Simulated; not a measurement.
## Sn (Fd-3m, 2 atoms in the cell) under uniaxial strain along [110]

Wanted: the shifts of the zone-centre modes of Sn (Fd-3m, 2 atoms in the cell) with strain.

Method: DFT r2SCAN, scalar-relativistic, plane waves, PAW; PAW set soft_1.

The database entry behind the starting cell differs from later determinations by our own check (about 0.3 % short, nanocrystals), so it need not match the best structure at ambient conditions.

## (1) Starting point

It takes space group Fd-3m (No. 227, cubic). Conventional cell: a = 6.467 Å, b = 6.467 Å, c = 6.467 Å, α = 90.00°, β = 90.00°, γ = 90.00°. Sn has 4 Sn at 2.80 Å nearest.

## (2) Bringing the structure to rest

The cell and atoms are relaxed, since residual forces and stress would shift the frequencies.

File input.yaml:

```yaml
crystal:
  lattice:
    - [0.0, 3.2333428, 3.2333428]
    - [3.2333428, 0.0, 3.2333428]
    - [3.2333428, 3.2333428, 0.0]
  atoms:
    - { symbol: Sn, position: [0.5, 0.5, 0.5] }
    - { symbol: Sn, position: [0.75, 0.75, 0.75] }
kpoints:
  mp_grid: { grid: [12, 12, 12] }
hamiltonian:
  xc: r2scan
  pseudopotentials: { kind: paw, paw: { folder: soft_1 } }
scf:
  occupations: { method: gaussian, width: 0.1 }
output:
  forces: true
  stress: true
  eigenvalues: true
relax:
  adjacent_minimum: "off"
  f_tol: 0.005
  max_steps: 80
  cell: { stress_tol: 0.05 }
```

Launch:

```console
> dft run input.yaml --threads 4 --pin off --max-ram 10240MiB --backend cpu --events-out ev --progress --plain --runs-dir out
```

Numbers of over 12 decimals in the logs are rounded to 6 here.

What it wrote:

```text
Engine: dft, x86_64-unknown-linux-gnu
Pseudopotentials: kind: paw
Pseudopotential: Sn, paw, valence charge 14, recommended cutoff 500 eV (meta_gga), soft_1/Sn.paw
Functional definition: r2SCAN
  parameter k0 = 0.174
  parameter k1 = 0.065
  parameter a1 = 4.9479
  exchange = r2scan_x(k0 = k0, k1 = k1, a1 = a1)
  correlation = r2scan_c
Crystal: 2 atoms, lattice volume = 67.606 Å³
Basis set: ecut = 500 eV, 1759 PW (Γ), exchange–correlation on 144×144×144 points (64 copies of the dense FFT grid, shifted against one another)
Bands: 18, of which v1, the nominal top of the filled ones, is band 14 counted from 1 (13 counted from 0)
Symmetry: 48 space group operations
Space group: Fd-3m (ITA 227), of the structure as read, at distance tolerance 4.1e-5 Å
k-points: 72 of 1728
Non-local potential: Sn, projectors of the file, l = 0: 2, l = 1: 2, l = 2: 2, l = 3: 1
PAW form: soft (Blöchl's): semilocal exchange-correlation on the pseudo side does not see the compensation charge
PAW frozen core: Sn, regenerated for the run's functional (the file was generated under x = pbe(κ = 0.804, μ = 0.219515), c = pbe(β = 0.066725))
PAW one-centre angular grid: Sn, 590 points (default); XC on 160 Gauss nodes
Initial density: superposition of atomic densities (chi_scale 0.1, normalization cell)
Initial wavefunctions: pseudopotential atomic-orbital guess
Functional: x = r2scan, c = r2scan; τ floored in thin density (d = 2e-4 eV/Å³)
iter 1 solved again at ethr=1.20e-3 eV; its pass at ethr=3.10e-3 eV (dr2=3.35e-1 eV) is discarded
SCF iter   1: F=—  HF=-12077.314119 eV  |F-HF|=—  |Δ(HF+E_count)|=         —  Δρ=2.26e-2  dr2=3.37e-1  dr2_τ=4.93e-3  ethr=1.20e-3  ⟨swp⟩=1.0  Hψ=8937  notcnv=0
preconditioner: auto → Kerker (q_TF=auto, 2.356 Å⁻¹)  [metal: Δε(μ)=0.098 eV  Ē_g=20.987 eV  σ=0.100 eV  W_gap=0.44  n_scr=14 (ndim 8)  ℏωp=23.9 eV  f_vac=0.004  D(μ)=0.05/eV (n_scr^D=0)]
SCF iter   2: F=—  HF=-12077.363516 eV  |F-HF|=—  |Δ(HF+E_count)|=   4.94e-2  Δρ=1.55e-2  dr2=1.74e-1  dr2_τ=1.17e-3  ethr=1.20e-3  ⟨swp⟩=2.0  Hψ=1526  notcnv=0
preconditioner: auto → none  [insulator: Δε(μ)=0.140 eV  Ē_g=21.058 eV  σ=0.100 eV  W_gap=0.58  n_scr=14 (ndim 8)  ℏωp=23.9 eV  f_vac=0.008  D(μ)=0.04/eV (n_scr^D=0)  ε∞_Penn≈2.3]
SCF iter   3: F=—  HF=-12077.387297 eV  |F-HF|=—  |Δ(HF+E_count)|=   2.38e-2  Δρ=2.39e-3  dr2=4.35e-3  dr2_τ=5.78e-5  ethr=6.21e-4  ⟨swp⟩=2.8  Hψ=1844  notcnv=0
SCF iter   4: F=—  HF=-12077.387910 eV  |F-HF|=—  |Δ(HF+E_count)|=   6.13e-4  Δρ=5.19e-4  dr2=2.00e-4  dr2_τ=3.54e-6  ethr=1.55e-5  ⟨swp⟩=2.0  Hψ=2050  notcnv=0
SCF iter   5: F=—  HF=-12077.387995 eV  |F-HF|=—  |Δ(HF+E_count)|=   8.48e-5  Δρ=9.82e-5  dr2=4.94e-6  dr2_τ=1.59e-7  ethr=7.13e-7  ⟨swp⟩=2.0  Hψ=2306  notcnv=0
SCF iter   6: F=—  HF=-12077.387997 eV  |F-HF|=—  |Δ(HF+E_count)|=   1.89e-6  Δρ=1.61e-5  dr2=8.77e-8  dr2_τ=1.35e-9  ethr=3.57e-10  ⟨swp⟩=5.9  Hψ=7157  notcnv=0
SCF iter   7: F=-12077.387997 eV  HF=-12077.387997 eV  |F-HF|=1.93e-9  |Δ(HF+E_count)|=   1.05e-7  Δρ=2.33e-6  dr2=1.84e-9  dr2_τ=3.99e-11  ethr=3.13e-10  ⟨swp⟩=3.0  Hψ=4458  notcnv=0
SCF 1 converged in 7 iterations: F = -12077.387997 eV  dr2 = 1.84e-9
  greatest PAW one-centre occupation: 0.989 electrons in one spin orbital (limit 2), on the Sn atom at site 1 (counted from 0), in its partial waves of l = 2
relax step   1: F+E_penalty+E_count = -12077.38799701 eV  Δ(F+E_penalty+E_count) = +0.000e0 eV  max|allowed force component| = 2.313e-18 eV/Å  Δτ_max = 0.0000 Å  P = +2.242 GPa  Ω = 67.606 Å³  (7 SCF iters, dr2 threshold 1.00e-7 eV, accepted)
Crystal: 2 atoms, lattice volume = 73.119 Å³
Basis set: ecut = 500 eV, 1837 PW (Γ), exchange–correlation on 144×144×144 points (64 copies of the dense FFT grid, shifted against one another)
Initial density: handed on by an earlier stage of this run
Initial wavefunctions: those handed on with the density
iter 1 solved again at ethr=1.28e-5 eV; its pass at ethr=3.10e-3 eV (dr2=3.58e-3 eV) is discarded
SCF iter   1: F=—  HF=-12077.292847 eV  |F-HF|=—  |Δ(HF+E_count)|=         —  Δρ=1.59e-3  dr2=3.48e-3  dr2_τ=2.39e-2  ethr=1.28e-5  ⟨swp⟩=2.9  Hψ=9365  notcnv=0
preconditioner: auto → Kerker (q_TF=auto, 2.325 Å⁻¹)  [metal: Δε(μ)=0.129 eV  Ē_g=20.707 eV  σ=0.100 eV  W_gap=0.49  n_scr=14 (ndim 8)  ℏωp=23.0 eV  f_vac=0.128  D(μ)=0.09/eV (n_scr^D=0)]
SCF iter   2: F=—  HF=-12077.399761 eV  |F-HF|=—  |Δ(HF+E_count)|=   1.07e-1  Δρ=1.65e-3  dr2=2.85e-3  dr2_τ=8.34e-6  ethr=1.24e-5  ⟨swp⟩=2.6  Hψ=2635  notcnv=0
preconditioner: auto → none  [insulator: Δε(μ)=0.128 eV  Ē_g=20.699 eV  σ=0.100 eV  W_gap=0.57  n_scr=14 (ndim 8)  ℏωp=23.0 eV  f_vac=0.123  D(μ)=0.13/eV (n_scr^D=0)  ε∞_Penn≈2.2]
SCF iter   3: F=—  HF=-12077.400080 eV  |F-HF|=—  |Δ(HF+E_count)|=   3.20e-4  Δρ=7.33e-4  dr2=6.59e-4  dr2_τ=9.06e-6  ethr=1.02e-5  ⟨swp⟩=1.0  Hψ=1296  notcnv=0
SCF iter   4: F=—  HF=-12077.400214 eV  |F-HF|=—  |Δ(HF+E_count)|=   1.33e-4  Δρ=3.43e-4  dr2=5.89e-5  dr2_τ=8.61e-7  ethr=2.36e-6  ⟨swp⟩=2.0  Hψ=1586  notcnv=0
SCF iter   5: F=—  HF=-12077.400240 eV  |F-HF|=—  |Δ(HF+E_count)|=   2.65e-5  Δρ=2.52e-4  dr2=2.90e-5  dr2_τ=3.01e-7  ethr=2.10e-7  ⟨swp⟩=1.0  Hψ=1296  notcnv=0
SCF iter   6: F=—  HF=-12077.400253 eV  |F-HF|=—  |Δ(HF+E_count)|=   1.27e-5  Δρ=1.38e-4  dr2=8.87e-6  dr2_τ=1.08e-7  ethr=1.03e-7  ⟨swp⟩=1.0  Hψ=1296  notcnv=0
SCF iter   7: F=—  HF=-12077.400258 eV  |F-HF|=—  |Δ(HF+E_count)|=   5.44e-6  Δρ=6.61e-5  dr2=1.99e-6  dr2_τ=2.64e-8  ethr=3.17e-8  ⟨swp⟩=1.7  Hψ=1507  notcnv=0
SCF iter   8: F=-12077.400260 eV  HF=-12077.400260 eV  |F-HF|=2.05e-8  |Δ(HF+E_count)|=   1.64e-6  Δρ=7.36e-6  dr2=2.30e-8  dr2_τ=3.08e-10  ethr=7.14e-10  ⟨swp⟩=3.8  Hψ=5279  notcnv=0
SCF 2 converged in 8 iterations: F = -12077.400260 eV  dr2 = 2.30e-8
relax step   2: F+E_penalty+E_count = -12077.40025991 eV  Δ(F+E_penalty+E_count) = -1.226e-2 eV  max|allowed force component| = 6.072e-17 eV/Å  Δτ_max = 0.0000 Å  P = -1.252 GPa  Ω = 73.119 Å³  energy of the carried Pulay correction = -1.459e-4 eV  (8 SCF iters, dr2 threshold 2.00e-7 eV, accepted)
Crystal: 2 atoms, lattice volume = 71.043 Å³
Basis set: ecut = 500 eV, 1807 PW (Γ), exchange–correlation on 144×144×144 points (64 copies of the dense FFT grid, shifted against one another)
iter 1 solved again at ethr=1.57e-6 eV; its pass at ethr=3.10e-3 eV (dr2=4.38e-4 eV) is discarded
SCF iter   1: F=—  HF=-12077.397677 eV  |F-HF|=—  |Δ(HF+E_count)|=         —  Δρ=5.68e-4  dr2=4.25e-4  dr2_τ=3.02e-3  ethr=1.57e-6  ⟨swp⟩=2.6  Hψ=8690  notcnv=0
preconditioner: auto → none  [insulator: Δε(μ)=0.141 eV  Ē_g=20.822 eV  σ=0.100 eV  W_gap=0.56  n_scr=14 (ndim 8)  ℏωp=23.3 eV  f_vac=0.095  D(μ)=0.10/eV (n_scr^D=0)  ε∞_Penn≈2.3]
SCF iter   2: F=—  HF=-12077.409362 eV  |F-HF|=—  |Δ(HF+E_count)|=   1.17e-2  Δρ=4.80e-4  dr2=1.59e-4  dr2_τ=8.03e-7  ethr=1.52e-6  ⟨swp⟩=2.2  Hψ=2344  notcnv=0
SCF iter   3: F=—  HF=-12077.409434 eV  |F-HF|=—  |Δ(HF+E_count)|=   7.17e-5  Δρ=1.23e-4  dr2=1.15e-5  dr2_τ=7.16e-7  ethr=5.69e-7  ⟨swp⟩=2.0  Hψ=2306  notcnv=0
SCF iter   4: F=—  HF=-12077.409430 eV  |F-HF|=—  |Δ(HF+E_count)|=   3.59e-6  Δρ=4.35e-5  dr2=8.84e-7  dr2_τ=3.93e-8  ethr=4.09e-8  ⟨swp⟩=2.0  Hψ=2306  notcnv=0
SCF iter   5: F=-12077.409431 eV  HF=-12077.409431 eV  |F-HF|=3.19e-8  |Δ(HF+E_count)|=   3.87e-7  Δρ=1.30e-5  dr2=8.21e-8  dr2_τ=1.37e-9  ethr=7.14e-10  ⟨swp⟩=6.9  Hψ=6493  notcnv=0
SCF 3 converged in 5 iterations: F = -12077.409431 eV  dr2 = 8.21e-8
relax step   3: F+E_penalty+E_count = -12077.40943084 eV  Δ(F+E_penalty+E_count) = -9.171e-3 eV  max|allowed force component| = 4.626e-17 eV/Å  Δτ_max = 0.0000 Å  P = -0.122 GPa  Ω = 71.043 Å³  energy of the carried Pulay correction = -9.233e-5 eV  (5 SCF iters, dr2 threshold 2.00e-7 eV, accepted)
[...]
relax step   4: F+E_penalty+E_count = -12077.40951348 eV  Δ(F+E_penalty+E_count) = -8.265e-5 eV  max|allowed force component| = 2.949e-17 eV/Å  Δτ_max = 0.0000 Å  P = -0.002 GPa  Ω = 70.843 Å³  energy of the carried Pulay correction = -8.708e-5 eV  (4 SCF iters, dr2 threshold 3.71e-8 eV, accepted)
Initial wavefunctions: pseudopotential atomic-orbital guess (no wavefunctions were taken with the density)
iter 1 solved again at ethr=2.01e-7 eV; its pass at ethr=3.10e-3 eV (dr2=5.64e-5 eV) is discarded
SCF iter   1: F=—  HF=-12077.409495 eV  |F-HF|=—  |Δ(HF+E_count)|=         —  Δρ=9.62e-5  dr2=1.29e-7  dr2_τ=2.14e-8  ethr=2.01e-7  ⟨swp⟩=3.7  Hψ=11118  notcnv=0
preconditioner: auto → Kerker (q_TF=auto, 2.337 Å⁻¹)  [metal: Δε(μ)=0.140 eV  Ē_g=20.826 eV  σ=0.100 eV  W_gap=0.50  n_scr=14 (ndim 8)  ℏωp=23.3 eV  f_vac=0.101  D(μ)=0.08/eV (n_scr^D=0)]
SCF iter   2: F=—  HF=-12077.409575 eV  |F-HF|=—  |Δ(HF+E_count)|=   8.01e-5  Δρ=4.87e-5  dr2=3.44e-8  dr2_τ=3.70e-7  ethr=4.59e-10  ⟨swp⟩=2.2  Hψ=1975  notcnv=0
SCF iter   3: F=—  HF=-12077.409593 eV  |F-HF|=—  |Δ(HF+E_count)|=   1.78e-5  Δρ=1.19e-6  dr2=7.14e-10  dr2_τ=3.30e-11  ethr=1.23e-10  ⟨swp⟩=2.7  Hψ=2315  notcnv=0
SCF iter   4: F=—  HF=-12077.409593 eV  |F-HF|=—  |Δ(HF+E_count)|=   2.36e-8  Δρ=4.67e-7  dr2=2.31e-10  dr2_τ=2.12e-12  ethr=2.55e-12  ⟨swp⟩=3.0  Hψ=2418  notcnv=0
SCF iter   5: F=—  HF=-12077.409593 eV  |F-HF|=—  |Δ(HF+E_count)|=   1.75e-9  Δρ=2.14e-7  dr2=4.07e-11  dr2_τ=2.55e-12  ethr=1.00e-12  ⟨swp⟩=2.0  Hψ=1588  notcnv=0
SCF iter   6: F=-12077.409593 eV  HF=-12077.409593 eV  |F-HF|=1.82e-12  |Δ(HF+E_count)|=  8.19e-11  Δρ=5.69e-8  dr2=3.82e-12  dr2_τ=1.16e-13  ethr=1.00e-12  ⟨swp⟩=6.4  Hψ=5240  notcnv=0
SCF 5 converged in 6 iterations: F = -12077.409593 eV  dr2 = 3.82e-12
relax step   5: F+E_penalty+E_count = -12077.40959257 eV  Δ(F+E_penalty+E_count) = -7.908e-5 eV  max|allowed force component| = 6.187e-17 eV/Å  Δτ_max = 0.0000 Å  P = -0.003 GPa  Ω = 70.843 Å³  stress off target by 2.73e-3 GPa  SCF on the basis re-selected at this cell (its energy is not comparable with the rows above)  (6 SCF iters)
basis re-selected at this cell: Δ(F+E_penalty+E_count) = -7.908e-5 eV, ΔP = -0.001 GPa vs the last step (what re-selecting the basis moved, of the pressure what is left beyond the Pulay correction that the steps carried, after the strain that the cell walked since its last selection, with what the two solves' SCF thresholds leave and, on support functions, any second-order correction that the steps lacked; it is no m [...]
SCF converged after 6 iterations
Free energy (F): -12077.409593 eV
Harris-Foulkes:  -12077.409593 eV  (|F-HF|=1.82e-12)
Internal energy: -12077.409197 eV  (E = F + TS)
E sigma→0 (E₀):  -12077.409395 eV
Entropy (-TS):   -0.000396 eV (-0.198 meV/atom)
Fermi energy:    7.363165 eV
--- Per-component energies (eV) ---
  E_band       = -276.118383
  E_kinetic    = 334.079003
  E_local      = -2662.680922  (includes V_loc(G=0)·N_el)
  E_nonlocal   = 289.082296
  E_hartree    = 1295.190824
  E_xc         = -229.224448
  E_vxc        = -168.557534  (∫ρ·V_xc dr)
  E_paw        = -8790.671153  (= ΣΔE_a)
  E_vpaw       = -669.502703  (= ΣTr[D̂ρ^β])
  E_aug_tail   = 0.000194  (compensation charges beyond the density's cutoff)
  E_vtau       = 11.079524  (kinetic-family band-sum trace: ∫τ·v_τ [+ j·A + Jᵃ·Aᵃ] dr)
  E_ewald      = -2314.655635
  E_core_change = 1.470642  (= ΣΔE_core)
  E_smearing   = -0.000396  (= −TS)
  E_closure    = 0.000000  (closes the sum)
  Σ components = -12077.409593   (vs F -12077.409593, Δ=0.00e0)
--- Forces (eV/Å), atoms counted from 1 ---
  atom   1  Sn     0.00000000     0.00000000    -0.00000000
  atom   2  Sn     0.00000000    -0.00000000     0.00000000
  max |Σ_I F_I| component: 9.25e-17 eV/Å
--- Stress (GPa, compression-positive) ---
       -0.002733       0.000000      -0.000000
       -0.000000      -0.002733       0.000000
        0.000000       0.000000      -0.002733
  P = ⅓ Tr σ = -0.0027 GPa (-0.027 kbar)
--- Band table (eV; the first three rows and the last of 72) ---
  k-point 0: bands = [... 10 lower, -3.5213, 6.7418, 7.3679, 7.3679, 7.3679, 9.5811, 9.5811, 9.5811]
  k-point 1: bands = [... 10 lower, -3.4527, 5.7687, 7.2275, 7.2275, 7.8905, 9.7631, 9.7631, 9.8898]
  k-point 2: bands = [... 10 lower, -3.2500, 4.4651, 6.9244, 6.9244, 7.9649, 10.1543, 10.1543, 10.8207]
  k-point 71: bands = [... 10 lower, -0.3123, -0.3123, 4.2533, 4.2533, 10.9079, 10.9079, 11.5721, 11.5721]
--- Relaxed structure (4 steps of the walk, 4 accepted, 1 SCFs on fresh bases) ---
  F+E_penalty+E_count = -12077.40959257 eV   max|allowed force component| = 6.187e-17 eV/Å   (the final SCF, on the basis selected at the relaxed cell)
  cell:  # Å, volume = 70.8429 Å³
    - [0, 3.284144, 3.284144]
    - [3.284144, 0, 3.284144]
    - [3.284144, 3.284144, 0]
  atoms:
    - { symbol: Sn, position: [0.500000, 0.500000, 0.500000] }
    - { symbol: Sn, position: [0.750000, 0.750000, 0.750000] }
```

Wall time 11 s (4 threads of AMD EPYC 7B13 (Zen 3), shared host); peak memory 0.7 GiB.

Step by step:

| step | energy less that of the first step (eV) | largest force component (eV/Å) | pressure (GPa) | volume (Å³) |
| --- | --- | --- | --- | --- |
| 1 | 0.0000 | 0.0000 | 2.24 | 67.61 |
| 2 | -0.0123 | 0.0000 | -1.25 | 73.12 |
| 3 | -0.0214 | 0.0000 | -0.12 | 71.04 |
| 4 | -0.0215 | 0.0000 | 0.00 | 70.84 |
| 5* | -0.0216 | 0.0000 | 0.00 | 70.84 |

Relaxation steps marked * repeat the geometry before them on a plane-wave basis chosen anew for their cell, so energy and pressure can jump there.

The run keeps the 48 symmetry operations that it works with, so distortions that break them were not tested.

| conventional cell, symmetrised | before | after | change |
| --- | --- | --- | --- |
| a (Å) | 6.467 | 6.568 | +1.6 % |
| b (Å) | 6.467 | 6.568 | +1.6 % |
| c (Å) | 6.467 | 6.568 | +1.6 % |
| volume (Å³/atom) | 33.80 | 35.42 | +4.8 % |

The relaxed structure:

```xyz
2
Lattice="0.0000 3.2841 3.2841 3.2841 0.0000 3.2841 3.2841 3.2841 0.0000" Properties=species:S:1:pos:R:3 pbc="T T T"
Sn    3.2841    3.2841    3.2841
Sn    4.9262    4.9262    4.9262
```

This step gave:

```
pressure          : -0.002733 GPa
volume per atom   : 35.42 Å³
gap on the k-mesh : 0 eV
```

In this step the volume went from 33.80 to 35.42 Å³/atom.

## (3) Tight relaxation

At this level the gap closes at Γ, and partly filled states there would soften the modes. So, after a tight relaxation on a Γ-centred mesh that is not shown, the volume is relaxed again on 12×12×12 points shifted off Γ, the mesh of all runs that follow.

input.yaml, the sections that differ from step 2:

```yaml
crystal:
  lattice:
    - [0.0, 3.2837473525, 3.2837473525]
    - [3.2837473525, 0.0, 3.2837473525]
    - [3.2837473525, 3.2837473525, 0.0]
  atoms:
    - { symbol: Sn, position: [0.5, 0.5, 0.5] }
    - { symbol: Sn, position: [0.75, 0.75, 0.75] }
kpoints:
  mp_grid: { grid: [12, 12, 12], shift: [0.5, 0.5, 0.5] }
scf:
  occupations: { method: gaussian, width: 0.015 }
relax:
  adjacent_minimum: "off"
  f_tol: 0.001
  max_steps: 60
  cell: { stress_tol: 0.01, fix: [shape] }
# hamiltonian, output: as in step 2
```

What it wrote:

```text
[...]
k-point 181: bands = [... 10 lower, -1.8206, 0.9141, 5.5281, 6.0639, 8.0447, 10.6304, 10.9203, 13.5768]
--- Relaxed structure (3 steps of the walk, 2 accepted, 1 SCFs on fresh bases) ---
[...]
cell:  # Å, volume = 70.8293 Å³
    - [0, 3.283934, 3.283934]
    - [3.283934, 0, 3.283934]
    - [3.283934, 3.283934, 0]
  atoms:
    - { symbol: Sn, position: [0.499964, 0.499964, 0.499964] }
    - { symbol: Sn, position: [0.750036, 0.750036, 0.750036] }
[key lines of the parts left out:]
SCF converged after 6 iterations
Free energy (F): -12077.410446 eV
Fermi energy:    7.385896 eV
P = ⅓ Tr σ = 0.0008 GPa (0.008 kbar)
```

Elapsed: 21 s, on 4 threads; peak memory 0.82 GiB; 82 s of CPU time.

Little changed from the start: no atom moved by 0.005 Å and no cell edge by 0.1 %.

This step gave:

```yaml
pressure: 7.81e-4 GPa
volume_per_atom: 35.41 Å³
gap_on_the_k_mesh: 0.1084 eV
```

The largest force component left is 0.036 meV/Å and the pressure is 0.001 GPa, within the tolerances set. The cell now holds 35.41 Å³/atom.

## (4) Zone-centre response at rest

The force constants come from the linear response of the density to a displacement.

The modes at rest are the reference of the series.

input.yaml, the sections that differ from step 3:

```yaml
crystal:
  lattice:
    - [0.0, 3.2839339089, 3.2839339089]
    - [3.2839339089, 0.0, 3.2839339089]
    - [3.2839339089, 3.2839339089, 0.0]
  atoms:
    - { symbol: Sn, position: [0.4999641386, 0.4999641386, 0.4999641386] }
    - { symbol: Sn, position: [0.7500358614, 0.7500358614, 0.7500358614] }
output:
  eigenvalues: true
phonons:
  method: dfpt
# kpoints, hamiltonian, scf: as in step 3
# relax: removed
```

What it wrote:

```text
[...]
Crystal: 2 atoms, lattice volume = 70.829 Å³
Basis set: ecut = 500 eV, 1807 PW (Γ), exchange–correlation on 180×180×180 points (125 copies of the dense FFT grid, shifted against one another)
Bands: 18, of which v1, the nominal top of the filled ones, is band 14 counted from 1 (13 counted from 0)
Symmetry: 12 space group operations
k-points: 468 of 1728 (irreducible under 2 space group operations, time reversal used)
[...]
SCF iter   9: F=-12077.410446 eV  HF=-12077.410446 eV  |F-HF|=3.64e-12  |Δ(HF+E_count)|=  9.09e-12  Δρ=2.16e-8  dr2=4.48e-13  dr2_τ=1.34e-14  ethr=1.00e-12  ⟨swp⟩=6.2  Hψ=38271  notcnv=0
SCF 1 converged in 9 iterations: F = -12077.410446 eV  dr2 = 4.48e-13
[...]
DFPT response loops at Γ: preconditioner auto → Resta (q_TF=auto, 2.337 Å⁻¹)  ε∞=23.5 (no band partly filled); β = 1.00, the filter's whole step (`scf.mixing.beta` (0.50) is not read by the response loops at its default; to damp them type it under 1.00, their step now; it binds the ground state too); Broyden in place of MSR1
SCF converged after 9 iterations
Free energy (F): -12077.410446 eV
[...]
Internal energy: -12077.410446 eV  (E = F + TS)
E sigma→0 (E₀):  -12077.410446 eV
Fermi energy:    7.385896 eV
[...]
--- Band table (eV; the first three rows and the last of 468) ---
  k-point 0: bands = [... 10 lower, -3.5031, 6.3807, 7.3310, 7.3310, 7.6279, 9.6336, 9.6336, 9.6523]
  k-point 1: bands = [... 10 lower, -3.4119, 5.4661, 6.9468, 7.2598, 8.0890, 9.7329, 9.8199, 10.2076]
  k-point 2: bands = [... 10 lower, -3.1876, 4.2180, 6.5718, 6.9833, 8.1191, 10.0851, 10.3033, 11.1071]
  k-point 467: bands = [... 10 lower, -1.8665, 0.9184, 5.9589, 6.1158, 7.6402, 10.6706, 10.7874, 13.3984]
--- Phonons (Γ-DFPT): 1 representative perturbation + reference, on 468 of 1728 k-points (Σ response iterations 8) ---
  k mesh reduced under 2 symmetry operations, with k and −k counted as one. Each operation leaves every solved perturbation unchanged. A smaller set is not considered because the functional reads the kinetic-energy density
  ASR residual: 5.950e-5 → 0.000e0 eV/Å²; symmetrization residual: 3.059e-12 eV/Å²
  ASR residual per site (eV/Å²): 5.95e-5 5.95e-5
  Γ frequencies (cm⁻¹): 0.00 0.00 0.00 191.10 191.10 191.38
  non-analytic LO–TO correction: not included (Born effective charges unavailable; polar crystals: no LO–TO splitting at Γ)
```

It took 71 s on 4 threads; peak memory 3.3 GiB.

Reading the cycles: dr2 is the Hartree energy of the density residual (eV), the measure of convergence; HF is the Harris–Foulkes estimate of the energy, which meets the free energy F at convergence.

This step gave:

* sum-rule residual before enforcement: 5.95e-5 eV/Å²
* highest optical mode at the zone centre (no LO-TO term): 191.4 cm⁻¹
* lowest optical zone-centre mode: 191.1 cm⁻¹

Patterns of degenerate modes are one choice out of their space. Modes at Γ:

| mode | frequency (cm⁻¹) |
| --- | --- |
| 1 | 0.0 |
| 2 | 0.0 |
| 3 | 0.0 |
| 4 | 191.1 |
| 5 | 191.1 |
| 6 | 191.4 |

Displacements in mode 4 (191.1 cm⁻¹), the largest set to 1:
```
Sn1  0.00 -1.00  1.00
Sn2  0.00  1.00 -1.00
```

Displacements in mode 6 (191.4 cm⁻¹), the largest set to 1:
```
Sn1 -1.00 -1.00 -1.00
Sn2  1.00  1.00  1.00
```

Before it was imposed, the acoustic sum rule was missed by 5.9e-5 eV/Å². Small misses are needed for a sound result but don't prove that mesh and cutoff are converged. The lowest optical mode is real, 191 cm⁻¹.

(Part 1 of 2 ends here.)

[Logs are printed without paths, hosts, clocks, repeated set-up lines and the standing remarks that a program may print on its own settings, such as how far it seeks lower states.]

[Hosts, paths, dates, database ids (printed as entryN), source tags and the programs' standing remarks are cut or masked in the printed files.]
